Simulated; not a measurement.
# In2S3: complex band structure, part 2 of 3

Aim: the decay constants that govern tunnelling through In2S3.

PBE DFT, plane waves, PAW files (the session's first sound run).

So far, gap on path (eV): step 2 (band edges) 0.855; step 5 (band edges under strain, k-mesh 6×6×6, strain -0.04) 1.28.

## Step 6: Complex bands under strain, strain -0.04

This step: PBE DFT, plane waves, PAW files; complex bands by layer matching along the plane's normal.

The complex bands of the strained cell.

File input.yaml:

```yaml
crystal:
  lattice:
    - [5.3616047232, 0.0, 0.0]
    - [0.0, 3.81001536, 0.0]
    - [2.6808023616, 1.90500768, 5.8014364512]
  atoms:
    - { symbol: In, position: [0.1652594, 0.15688033, 0.68623934] }
    - { symbol: In, position: [0.85149874, 0.84311967, 0.31376066] }
    - { symbol: S, position: [0.89402006, 0.662563545, 0.67487291] }
    - { symbol: S, position: [0.56889297, 0.337436455, 0.32512709] }
    - { symbol: S, position: [0.27032784, 0.0, 0.0] }
kpoints:
  mp_grid: { grid: [6, 6, 6] }
scf:
  occupations: { method: fixed }
hamiltonian:
  xc: pbe
output:
  eigenvalues: true
  transmission:
    leads: [[0, 0]]
    kpoints: [[0.0, 0.0], [0.5, 0.0]]
    e_range: [-1.0, 2.28]
    de: 0.07
```

The run is started by

```console
> dft run input.yaml --threads 2 --pin off --max-ram 4096MiB --backend cpu --events-out ev --progress --plain --runs-dir out
```

Numbers of over 12 decimals in the logs are rounded to 6 here.

The program printed:

```text
[...]
Crystal: 5 atoms, lattice volume = 118.511 Å³
Basis set: ecut = 420 eV, 2297 PW (Γ)
Bands: 27, of which v1, the nominal top of the filled ones, is band 22 counted from 1 (21 counted from 0)
Symmetry: 4 space group operations
[...]
k-points: 46 of 216 (time reversal used)
[...]
SCF iter   1: F=—  HF=-13903.911349 eV  |F-HF|=—  |Δ(HF+E_count)|=         —  Δρ=9.15e-4  dr2=1.26e-3  ethr=1.77e-3  ⟨swp⟩=4.9  Hψ=4727  notcnv=0  defer=121
[...]
SCF iter   6: F=-13903.911932 eV  HF=-13903.911932 eV  |F-HF|=1.01e-8  |Δ(HF+E_count)|=   1.46e-7  Δρ=3.62e-6  dr2=2.22e-8  ethr=2.27e-10  ⟨swp⟩=8.6  Hψ=4845  notcnv=0
SCF 1 converged in 6 iterations: F = -13903.911932 eV  dr2 = 2.22e-8
[...]
transmission: 8 of 16 steps passed
transmission: 16 of 16 steps passed
SCF converged after 6 iterations
Free energy (F): -13903.911932 eV
[...]
Internal energy: -13903.911932 eV  (E = F + TS)
E sigma→0 (E₀):  -13903.911932 eV
Fermi energy:    6.704256 eV
[...]
--- Band table (eV; the first three rows and the last of 46) ---
  k-point 0: bands = [... 18 lower, 4.7414, 5.8638, 5.9696, 6.6287, 7.9816, 9.8448, 11.0349, 11.7163, ... 1 higher]
  k-point 1: bands = [... 18 lower, 4.8248, 5.3708, 5.8035, 6.6466, 8.3799, 9.7016, 10.7955, 11.7777, ... 1 higher]
  k-point 2: bands = [... 18 lower, 4.5804, 4.9621, 5.3487, 6.6844, 8.9777, 9.3811, 9.9670, 11.7689, ... 1 higher]
  k-point 45: bands = [... 18 lower, 4.0131, 4.7284, 5.1586, 5.7103, 9.4724, 10.3723, 11.4356, 11.7398, ... 1 higher]
--- Transmission ---
  basis      : 173 plane waves across, 8 finite elements along
  points     : 2, as listed
[...]
crystal 0  : S3In2, at the sites [0, 0], period 5.8014 Å: whole cells are its period
[...]
channels       : 0.000000e0 a spin
[...]
slowest decay  : 0.1594 /Å at (0.0000, 0.0000)
```

Wall time 43 s (2 threads of Arm Neoverse N1, shared host); peak memory 0.58 GiB; 82 s of CPU time.

Numbers from this step:

```yaml
level_to_which_the_leads_are_filled: 0.6387 eV from the Fermi level
decay_constant_at_the_filling_level_zone_centre: 0.1594 Å⁻¹
decay_constant_at_the_filling_level_slowest_listed_point: 0.1594 Å⁻¹
```

K parallel (0, 0); values up to 1.5 1/Å, a degenerate pair printed once or twice; energies at which all values exceed this have no row. Im kz of the slowest decaying states against energy, zero at the highest filled level on the SCF mesh:

| energy (eV) | decay 1 (Å⁻¹) | decay 2 (Å⁻¹) | decay 3 (Å⁻¹) | decay 4 (Å⁻¹) |
| --- | --- | --- | --- | --- |
| -1.00 | 0.291 | 0.527 | 0.895 | 1.08 |
| -0.86 | 0.294 | 0.576 | 0.841 | 1.07 |
| -0.72 | 0.0536 | 0.0763 | 0.296 | 0.624 |
| -0.58 | 0.109 | 0.171 | 0.297 | 0.673 |
| -0.51 | 0.121 | 0.205 | 0.297 | 0.658 |
| -0.37 | 0.138 | 0.260 | 0.298 | 0.561 |
| -0.23 | 0.151 | 0.297 | 0.305 | 0.433 |
| -0.09 | 0.151 | 0.160 | 0.295 | 0.344 |
| -0.02 | 0.163 | 0.294 | 0.361 | 0.820 |
| 0.05 | 0.165 | 0.244 | 0.293 | 0.378 |
| 0.19 | 0.168 | 0.290 | 0.397 | 0.410 |
| 0.26 | 0.169 | 0.288 | 0.426 | 0.436 |
| 0.40 | 0.167 | 0.284 | 0.456 | 0.489 |
| 0.54 | 0.163 | 0.280 | 0.485 | 0.525 |
| 0.68 | 0.155 | 0.274 | 0.514 | 0.553 |
| 0.82 | 0.143 | 0.268 | 0.545 | 0.574 |
| 0.96 | 0.126 | 0.260 | 0.579 | 0.592 |
| 1.03 | 0.114 | 0.256 | 0.598 | 0.600 |
| 1.17 | 0.0785 | 0.247 | 0.614 | 0.647 |
| 1.31 | 0.237 | 0.627 | 0.742 | 0.828 |
| 1.45 | 0.226 | 0.638 | 0.733 | 0.799 |
| 1.59 | 0.212 | 0.648 | 0.723 | 0.771 |
| 1.73 | 0.197 | 0.657 | 0.712 | 0.742 |
| 1.80 | 0.188 | 0.661 | 0.706 | 0.727 |
| 1.94 | 0.168 | 0.669 | 0.692 | 0.697 |
| 2.08 | 0.143 | 0.666 | 0.677 | 0.677 |
| 2.22 | 0.107 | 0.633 | 0.661 | 0.686 |

K parallel (0.5, 0); values up to 1.5 1/Å, a degenerate pair printed once or twice; energies at which all values exceed this have no row. Table of Im kz of the slowest decaying states by energy, zero at the highest filled level on the SCF mesh:

| energy (eV) | decay 1 (Å⁻¹) | decay 2 (Å⁻¹) | decay 3 (Å⁻¹) | decay 4 (Å⁻¹) |
| --- | --- | --- | --- | --- |
| -1.00 | 0.342 | 0.367 | 0.616 | 1.35 |
| -0.79 | 0.347 | 0.409 | 0.409 | 0.597 |
| -0.51 | 0.351 | 0.443 | 0.538 | 1.30 |
| -0.30 | 0.348 | 0.353 | 0.458 | 1.28 |
| -0.09 | 0.353 | 0.466 | 0.522 | 1.26 |
| -0.02 | 0.353 | 0.468 | 0.550 | 1.25 |
| 0.12 | 0.353 | 0.469 | 0.587 | 1.23 |
| 0.40 | 0.351 | 0.466 | 0.630 | 1.20 |
| 0.61 | 0.348 | 0.459 | 0.649 | 1.18 |
| 0.82 | 0.343 | 0.448 | 0.662 | 1.15 |
| 1.10 | 0.336 | 0.426 | 0.672 | 1.12 |
| 1.31 | 0.330 | 0.404 | 0.677 | 1.09 |
| 1.52 | 0.323 | 0.375 | 0.678 | 1.07 |
| 1.73 | 0.315 | 0.337 | 0.677 | 1.04 |
| 2.01 | 0.258 | 0.305 | 0.674 | 1.000 |
| 2.22 | 0.136 | 0.300 | 0.669 | 0.969 |

At the listed wavevectors the last open channel is at -0.02 eV and the next at +1.31 eV on the grid. At +0.61 eV, the grid energy nearest the filling level (the middle of the gap on the SCF mesh), the slowest state at the listed wavevectors decays with κ = 0.159 Å⁻¹, its amplitude falling by e over 6.3 Å; the first such run, plane (010), gave 0.135 Å⁻¹.

## Step 7: Band edges under strain, k-mesh 6×6×6, strain -0.02

This step: PBE DFT, plane waves, PAW files.

The edges again under strain -0.02, with the ions at fixed fractions.

File input.yaml:

```yaml
crystal:
  lattice:
    - [5.4733048216, 0.0, 0.0]
    - [0.0, 3.88939068, 0.0]
    - [2.7366524108, 1.94469534, 5.9222997106]
  atoms:
    - { symbol: In, position: [0.1652594, 0.15688033, 0.68623934] }
    - { symbol: In, position: [0.85149874, 0.84311967, 0.31376066] }
    - { symbol: S, position: [0.89402006, 0.662563545, 0.67487291] }
    - { symbol: S, position: [0.56889297, 0.337436455, 0.32512709] }
    - { symbol: S, position: [0.27032784, 0.0, 0.0] }
kpoints:
  mp_grid: { grid: [6, 6, 6] }
  band_path: { path: [VBM, CBM], npoints: 30 }
scf:
  occupations: { method: fixed }
hamiltonian:
  xc: pbe
output:
  eigenvalues: true
```

The program printed:

```text
[...]
Crystal: 5 atoms, lattice volume = 126.073 Å³
Basis set: ecut = 420 eV, 2501 PW (Γ)
Bands: 27, of which v1, the nominal top of the filled ones, is band 22 counted from 1 (21 counted from 0)
Symmetry: 4 space group operations
[...]
k-points: 46 of 216 (time reversal used)
[...]
SCF iter   1: F=—  HF=-13904.326078 eV  |F-HF|=—  |Δ(HF+E_count)|=         —  Δρ=8.44e-4  dr2=1.31e-3  ethr=1.77e-3  ⟨swp⟩=5.0  Hψ=4696  notcnv=0  defer=126
[...]
SCF iter   6: F=-13904.327088 eV  HF=-13904.327088 eV  |F-HF|=1.21e-8  |Δ(HF+E_count)|=   1.76e-7  Δρ=3.54e-6  dr2=2.17e-8  ethr=2.27e-10  ⟨swp⟩=8.2  Hψ=4723  notcnv=0
SCF 1 converged in 6 iterations: F = -13904.327088 eV  dr2 = 2.17e-8
[...]
SCF converged after 6 iterations
Free energy (F): -13904.327088 eV
[...]
Internal energy: -13904.327088 eV  (E = F + TS)
E sigma→0 (E₀):  -13904.327088 eV
Fermi energy:    5.949185 eV
[...]
--- Band table (eV; the first three rows and the last of 46) ---
  k-point 0: bands = [... 18 lower, 4.0523, 5.0864, 5.1845, 5.8768, 7.0034, 9.0040, 10.2745, 10.7105, ... 1 higher]
  k-point 1: bands = [... 18 lower, 4.1230, 4.6321, 5.0373, 5.8941, 7.3857, 8.8893, 9.8793, 10.9518, ... 1 higher]
  k-point 2: bands = [... 18 lower, 3.9294, 4.2401, 4.6315, 5.9303, 7.9664, 8.6324, 9.0345, 10.8605, ... 1 higher]
  k-point 45: bands = [... 18 lower, 3.4012, 4.0648, 4.4634, 5.0306, 8.4946, 9.3614, 10.6023, 10.9413, ... 1 higher]
```

Wall time 44 s (2 threads); peak memory 0.39 GiB; 84 s of CPU time.

This step gave:

```yaml
free_energy: -13904.3271 eV
fermi_energy: 5.949 eV
gap_on_the_k_mesh: 1.054 eV
gap_on_path: 1.054 eV, by band count; negative where bands overlap
direct_gap_on_path: 1.127 eV
edge_places_on_path: 0, 0.5305 1/A along the path
```

The electronic bands at the labelled points (eV, zero at the Fermi level (highest filled level under fixed occupations); v1 is the highest filled band, c1 the lowest empty one):

| point | v4 | v3 | v2 | v1 | c1 | c2 | c3 | c4 |
| --- | --- | --- | --- | --- | --- | --- | --- | --- |
| VBM | -1.86 | -1.85 | -1.66 | 0.00 | 2.36 | 2.44 | 2.68 | 4.79 |
| halfway | -1.76 | -1.69 | -1.09 | -0.04 | 1.74 | 2.83 | 3.50 | 5.08 |
| CBM | -1.90 | -0.86 | -0.76 | -0.07 | 1.05 | 3.05 | 4.33 | 4.76 |

The searched edges give 1.05 eV, as on the mesh.

For the gap on path, step 5 gave 1.28 eV; this run, with strain -0.02, gives 1.05 eV. That is -112 meV per 1 % of strain between these two points.

## Step 8: Complex bands under strain, strain -0.02

This step: PBE DFT, plane waves, PAW files; complex bands by layer matching along the plane's normal.

The complex bands of the strained cell.

input.yaml: that of step 7 with these lines changed.

```diff
@@ -13,3 +13,2 @@
   mp_grid: { grid: [6, 6, 6] }
-  band_path: { path: [VBM, CBM], npoints: 30 }
 scf:
@@ -20 +19,6 @@
   eigenvalues: true
+  transmission:
+    leads: [[0, 0]]
+    kpoints: [[0.0, 0.0], [0.5, 0.0]]
+    e_range: [-1.0, 2.05]
+    de: 0.06
```

The program printed:

```text
[...]
Crystal: 5 atoms, lattice volume = 126.073 Å³
Basis set: ecut = 420 eV, 2501 PW (Γ)
Bands: 27, of which v1, the nominal top of the filled ones, is band 22 counted from 1 (21 counted from 0)
Symmetry: 4 space group operations
[...]
k-points: 46 of 216 (time reversal used)
[...]
SCF iter   1: F=—  HF=-13904.326078 eV  |F-HF|=—  |Δ(HF+E_count)|=         —  Δρ=8.44e-4  dr2=1.31e-3  ethr=1.77e-3  ⟨swp⟩=5.0  Hψ=4696  notcnv=0  defer=126
[...]
SCF iter   6: F=-13904.327088 eV  HF=-13904.327088 eV  |F-HF|=1.21e-8  |Δ(HF+E_count)|=   1.76e-7  Δρ=3.54e-6  dr2=2.17e-8  ethr=2.27e-10  ⟨swp⟩=8.2  Hψ=4723  notcnv=0
SCF 1 converged in 6 iterations: F = -13904.327088 eV  dr2 = 2.17e-8
[...]
transmission: 8 of 16 steps passed
transmission: 16 of 16 steps passed
SCF converged after 6 iterations
Free energy (F): -13904.327088 eV
[...]
Internal energy: -13904.327088 eV  (E = F + TS)
E sigma→0 (E₀):  -13904.327088 eV
Fermi energy:    5.949185 eV
[...]
--- Band table (eV; the first three rows and the last of 46) ---
  k-point 0: bands = [... 18 lower, 4.0523, 5.0864, 5.1845, 5.8768, 7.0034, 9.0040, 10.2745, 10.7105, ... 1 higher]
  k-point 1: bands = [... 18 lower, 4.1230, 4.6321, 5.0373, 5.8941, 7.3857, 8.8893, 9.8793, 10.9518, ... 1 higher]
  k-point 2: bands = [... 18 lower, 3.9294, 4.2401, 4.6315, 5.9303, 7.9664, 8.6324, 9.0345, 10.8605, ... 1 higher]
  k-point 45: bands = [... 18 lower, 3.4012, 4.0648, 4.4634, 5.0306, 8.4946, 9.3614, 10.6023, 10.9413, ... 1 higher]
--- Transmission ---
  basis      : 191 plane waves across, 8 finite elements along
  points     : 2, as listed
[...]
crystal 0  : S3In2, at the sites [0, 0], period 5.9223 Å: whole cells are its period
[...]
channels       : 0.000000e0 a spin
[...]
slowest decay  : 0.1492 /Å at (0.0000, 0.0000)
```

Run time: 49 s. Hardware: 2 threads; peak memory 0.6 GiB.

Numbers from this step:

```yaml
level_to_which_the_leads_are_filled: 0.5271 eV from the Fermi level
decay_constant_at_the_filling_level_zone_centre: 0.1492 Å⁻¹
decay_constant_at_the_filling_level_slowest_listed_point: 0.1492 Å⁻¹
```

K parallel (0, 0); values up to 1.5 1/Å, a degenerate pair printed once or twice; energies at which all values exceed this have no row. Im kz of the slowest decaying states against energy, zero at the highest filled level on the SCF mesh:

| energy (eV) | decay 1 (Å⁻¹) | decay 2 (Å⁻¹) | decay 3 (Å⁻¹) | decay 4 (Å⁻¹) |
| --- | --- | --- | --- | --- |
| -1.00 | 0.291 | 0.543 | 0.883 | 1.08 |
| -0.88 | 0.294 | 0.588 | 0.835 | 1.07 |
| -0.70 | 0.0897 | 0.115 | 0.298 | 0.653 |
| -0.52 | 0.123 | 0.223 | 0.300 | 0.650 |
| -0.40 | 0.137 | 0.271 | 0.300 | 0.572 |
| -0.28 | 0.147 | 0.300 | 0.312 | 0.478 |
| -0.10 | 0.157 | 0.204 | 0.299 | 0.364 |
| 0.02 | 0.161 | 0.165 | 0.298 | 0.396 |
| 0.08 | 0.161 | 0.296 | 0.297 | 0.411 |
| 0.20 | 0.161 | 0.294 | 0.406 | 0.440 |
| 0.32 | 0.158 | 0.292 | 0.464 | 0.468 |
| 0.50 | 0.149 | 0.286 | 0.511 | 0.520 |
| 0.68 | 0.132 | 0.279 | 0.557 | 0.557 |
| 0.80 | 0.114 | 0.274 | 0.576 | 0.592 |
| 0.92 | 0.0866 | 0.268 | 0.592 | 0.636 |
| 1.10 | 0.258 | 0.613 | 0.738 | 0.878 |
| 1.28 | 0.246 | 0.630 | 0.727 | 0.849 |
| 1.40 | 0.237 | 0.640 | 0.719 | 0.828 |
| 1.52 | 0.227 | 0.649 | 0.709 | 0.807 |
| 1.70 | 0.209 | 0.661 | 0.692 | 0.776 |
| 1.88 | 0.188 | 0.671 | 0.672 | 0.748 |
| 2.00 | 0.171 | 0.654 | 0.680 | 0.731 |

K parallel (0.5, 0); values up to 1.5 1/Å, a degenerate pair printed once or twice; energies at which all values exceed this have no row. The Im kz of the slowest decaying states by energy, zero at the highest filled level on the SCF mesh:

| energy (eV) | decay 1 (Å⁻¹) | decay 2 (Å⁻¹) | decay 3 (Å⁻¹) | decay 4 (Å⁻¹) |
| --- | --- | --- | --- | --- |
| -1.000 | 0.336 | 0.360 | 0.626 | 1.34 |
| -0.820 | 0.342 | 0.399 | 0.614 | 1.33 |
| -0.580 | 0.348 | 0.431 | 0.578 | 1.30 |
| -0.400 | 0.351 | 0.446 | 0.519 | 1.29 |
| -0.220 | 0.339 | 0.353 | 0.455 | 1.27 |
| 0.020 | 0.354 | 0.461 | 0.562 | 1.24 |
| 0.200 | 0.353 | 0.461 | 0.605 | 1.22 |
| 0.380 | 0.352 | 0.457 | 0.632 | 1.20 |
| 0.620 | 0.349 | 0.447 | 0.655 | 1.18 |
| 0.800 | 0.345 | 0.436 | 0.666 | 1.15 |
| 0.980 | 0.341 | 0.421 | 0.674 | 1.13 |
| 1.220 | 0.334 | 0.394 | 0.681 | 1.10 |
| 1.400 | 0.328 | 0.366 | 0.683 | 1.08 |
| 1.580 | 0.322 | 0.330 | 0.683 | 1.06 |
| 1.820 | 0.258 | 0.316 | 0.682 | 1.02 |
| 2.000 | 0.152 | 0.313 | 0.679 | 0.998 |

At the listed wavevectors the last open channel is at -0.04 eV and the next at +1.10 eV on the grid. At +0.50 eV, the grid energy nearest the filling level (the middle of the gap on the SCF mesh), the slowest state at the listed wavevectors decays with κ = 0.149 Å⁻¹, its amplitude falling by e over 6.7 Å; the first such run, plane (010), gave 0.135 Å⁻¹.

## Step 9: Band edges under strain, k-mesh 6×6×6, strain 0.02

This step: PBE DFT, plane waves, PAW files.

The edges again under strain +0.02, with the ions at fixed fractions.

File input.yaml:

```yaml
crystal:
  lattice:
    - [5.6967050184, 0.0, 0.0]
    - [0.0, 4.04814132, 0.0]
    - [2.8483525092, 2.02407066, 6.1640262294]
  atoms:
    - { symbol: In, position: [0.1652594, 0.15688033, 0.68623934] }
    - { symbol: In, position: [0.85149874, 0.84311967, 0.31376066] }
    - { symbol: S, position: [0.89402006, 0.662563545, 0.67487291] }
    - { symbol: S, position: [0.56889297, 0.337436455, 0.32512709] }
    - { symbol: S, position: [0.27032784, 0.0, 0.0] }
kpoints:
  mp_grid: { grid: [6, 6, 6] }
  band_path: { path: [VBM, CBM], npoints: 30 }
scf:
  occupations: { method: fixed }
hamiltonian:
  xc: pbe
output:
  eigenvalues: true
```

The program printed:

```text
[...]
Crystal: 5 atoms, lattice volume = 142.149 Å³
Basis set: ecut = 420 eV, 2771 PW (Γ)
Bands: 27, of which v1, the nominal top of the filled ones, is band 22 counted from 1 (21 counted from 0)
Symmetry: 4 space group operations
[...]
k-points: 46 of 216 (time reversal used)
[...]
--- Band table (eV; the first three rows and the last of 46) ---
  k-point 0: bands = [... 18 lower, 2.8493, 3.7335, 3.8127, 4.5510, 5.2919, 7.3990, 8.8939, 8.9852, ... 1 higher]
  k-point 1: bands = [... 18 lower, 2.9010, 3.3543, 3.6958, 4.5663, 5.6356, 7.3127, 8.2931, 9.4688, ... 1 higher]
  k-point 2: bands = [... 18 lower, 2.8017, 2.9878, 3.3693, 4.5977, 6.1581, 7.1020, 7.5167, 9.2628, ... 1 higher]
  k-point 45: bands = [... 18 lower, 2.3281, 2.9043, 3.2380, 3.8343, 6.7257, 7.5110, 9.1168, 9.4921, ... 1 higher]
[key lines of the parts left out:]
SCF converged after 6 iterations
Free energy (F): -13904.518700 eV
Fermi energy:    4.613885 eV
```

Run time: 52 s. Hardware: 2 threads; peak memory 0.41 GiB.

Electronic bands along the path, in eV, zero at the Fermi level (highest filled level under fixed occupations); v1 is the highest filled band, c1 the lowest empty one:

| point | v4 | v3 | v2 | v1 | c1 | c2 | c3 | c4 |
| --- | --- | --- | --- | --- | --- | --- | --- | --- |
| VBM | -1.70 | -1.68 | -1.59 | 0.00 | 1.84 | 2.28 | 2.56 | 4.52 |
| halfway | -1.67 | -1.56 | -1.06 | -0.03 | 1.29 | 2.60 | 3.28 | 4.82 |
| CBM | -1.76 | -0.88 | -0.80 | -0.06 | 0.68 | 2.79 | 4.28 | 4.37 |

The searched edges give 0.678 eV, as on the mesh.

Between step 5 and this run (strain 0.02) the value for the gap on path moves from 1.28 eV to 0.678 eV. That is -99.9 meV per 1 % of strain between these two points.

## Step 10: Complex bands under strain, strain 0.02

This step: PBE DFT, plane waves, PAW files; complex bands by layer matching along the plane's normal.

The complex bands of the strained cell.

input.yaml: that of step 9 with these lines changed.

```diff
@@ -13,3 +13,2 @@
   mp_grid: { grid: [6, 6, 6] }
-  band_path: { path: [VBM, CBM], npoints: 30 }
 scf:
@@ -20 +19,6 @@
   eigenvalues: true
+  transmission:
+    leads: [[0, 0]]
+    kpoints: [[0.0, 0.0], [0.5, 0.0]]
+    e_range: [-1.0, 1.68]
+    de: 0.05
```

The program printed:

```text
[...]
Crystal: 5 atoms, lattice volume = 142.149 Å³
Basis set: ecut = 420 eV, 2771 PW (Γ)
Bands: 27, of which v1, the nominal top of the filled ones, is band 22 counted from 1 (21 counted from 0)
Symmetry: 4 space group operations
[...]
k-points: 46 of 216 (time reversal used)
[...]
k-point 45: bands = [... 18 lower, 2.3281, 2.9043, 3.2380, 3.8343, 6.7257, 7.5110, 9.1168, 9.4921, ... 1 higher]
--- Transmission ---
  basis      : 203 plane waves across, 8 finite elements along
  points     : 2, as listed
[...]
crystal 0  : S3In2, at the sites [0, 0], period 6.1640 Å: whole cells are its period
[...]
channels       : 0.000000e0 a spin
[...]
slowest decay  : 0.1244 /Å at (0.0000, 0.0000)
[key lines of the parts left out:]
SCF converged after 6 iterations
Free energy (F): -13904.518700 eV
Fermi energy:    4.613885 eV
```

Elapsed: 58 s, on 2 threads; peak memory 0.65 GiB; 1.9 min of CPU time.

At the listed wavevectors the last open channel is at -0.05 eV and the next at +0.70 eV on the grid. At +0.35 eV, the grid energy nearest the filling level (the middle of the gap on the SCF mesh), the slowest state at the listed wavevectors decays with κ = 0.124 Å⁻¹, its amplitude falling by e over 8.0 Å; the first such run, plane (010), gave 0.135 Å⁻¹.

## Step 11: Band edges under strain, k-mesh 6×6×6, strain 0.04

This step: PBE DFT, plane waves, PAW files.

The edges again under strain +0.04, with the ions at fixed fractions.

File input.yaml:

```yaml
crystal:
  lattice:
    - [5.8084051168, 0.0, 0.0]
    - [0.0, 4.12751664, 0.0]
    - [2.9042025584, 2.06375832, 6.2848894888]
  atoms:
    - { symbol: In, position: [0.1652594, 0.15688033, 0.68623934] }
    - { symbol: In, position: [0.85149874, 0.84311967, 0.31376066] }
    - { symbol: S, position: [0.89402006, 0.662563545, 0.67487291] }
    - { symbol: S, position: [0.56889297, 0.337436455, 0.32512709] }
    - { symbol: S, position: [0.27032784, 0.0, 0.0] }
kpoints:
  mp_grid: { grid: [6, 6, 6] }
  band_path: { path: [VBM, CBM], npoints: 30 }
scf:
  occupations: { method: fixed }
hamiltonian:
  xc: pbe
output:
  eigenvalues: true
```

The program printed:

```text
[...]
Crystal: 5 atoms, lattice volume = 150.676 Å³
Basis set: ecut = 420 eV, 2915 PW (Γ)
Bands: 27, of which v1, the nominal top of the filled ones, is band 22 counted from 1 (21 counted from 0)
Symmetry: 4 space group operations
[...]
k-points: 46 of 216 (time reversal used)
[...]
--- Band table (eV; the first three rows and the last of 46) ---
  k-point 0: bands = [... 18 lower, 2.3242, 3.1440, 3.2124, 3.9644, 4.5460, 6.6297, 8.2536, 8.2662, ... 1 higher]
  k-point 1: bands = [... 18 lower, 2.3689, 2.8003, 3.1076, 3.9784, 4.8680, 6.5441, 7.6219, 8.8005, ... 1 higher]
  k-point 2: bands = [... 18 lower, 2.3098, 2.4441, 2.8132, 4.0072, 5.3568, 6.3146, 6.9218, 8.5563, ... 1 higher]
  k-point 45: bands = [... 18 lower, 1.8561, 2.3956, 2.6979, 3.3058, 5.9276, 6.6675, 8.4524, 8.8301, ... 1 higher]
[key lines of the parts left out:]
SCF converged after 6 iterations
Free energy (F): -13904.374422 eV
Fermi energy:    4.021947 eV
```

It took 54 s on 2 threads; peak memory 0.42 GiB; 1.8 min of CPU time.

The searched edges give 0.524 eV, as on the mesh.

Between step 5 and this run (strain 0.04) the value for the gap on path moves from 1.28 eV to 0.524 eV. That is -94.2 meV per 1 % of strain between these two points.

## Step 12: Side by side

Times are for 2 threads of Arm Neoverse N1, shared host. The runs compared:

| no. | strain | gap on the k-mesh (eV) | time | memory (GiB) |
| --- | --- | --- | --- | --- |
| 1 | -0.04 | 1.277 | 41 s | 0.38 |
| 2 | -0.02 | 1.054 | 44 s | 0.39 |
| 3 | 0.02 | 0.6780 | 52 s | 0.41 |
| 4 | 0.04 | 0.5240 | 54 s | 0.42 |

[end of part 2 of 3]

[Logs are printed without paths, hosts, clocks, repeated set-up lines and the standing remarks that a program may print on its own settings, such as how far it seeks lower states.]

[Hosts, paths, dates, database ids (printed as entryN), source tags and the programs' standing remarks are cut or masked in the printed files.]
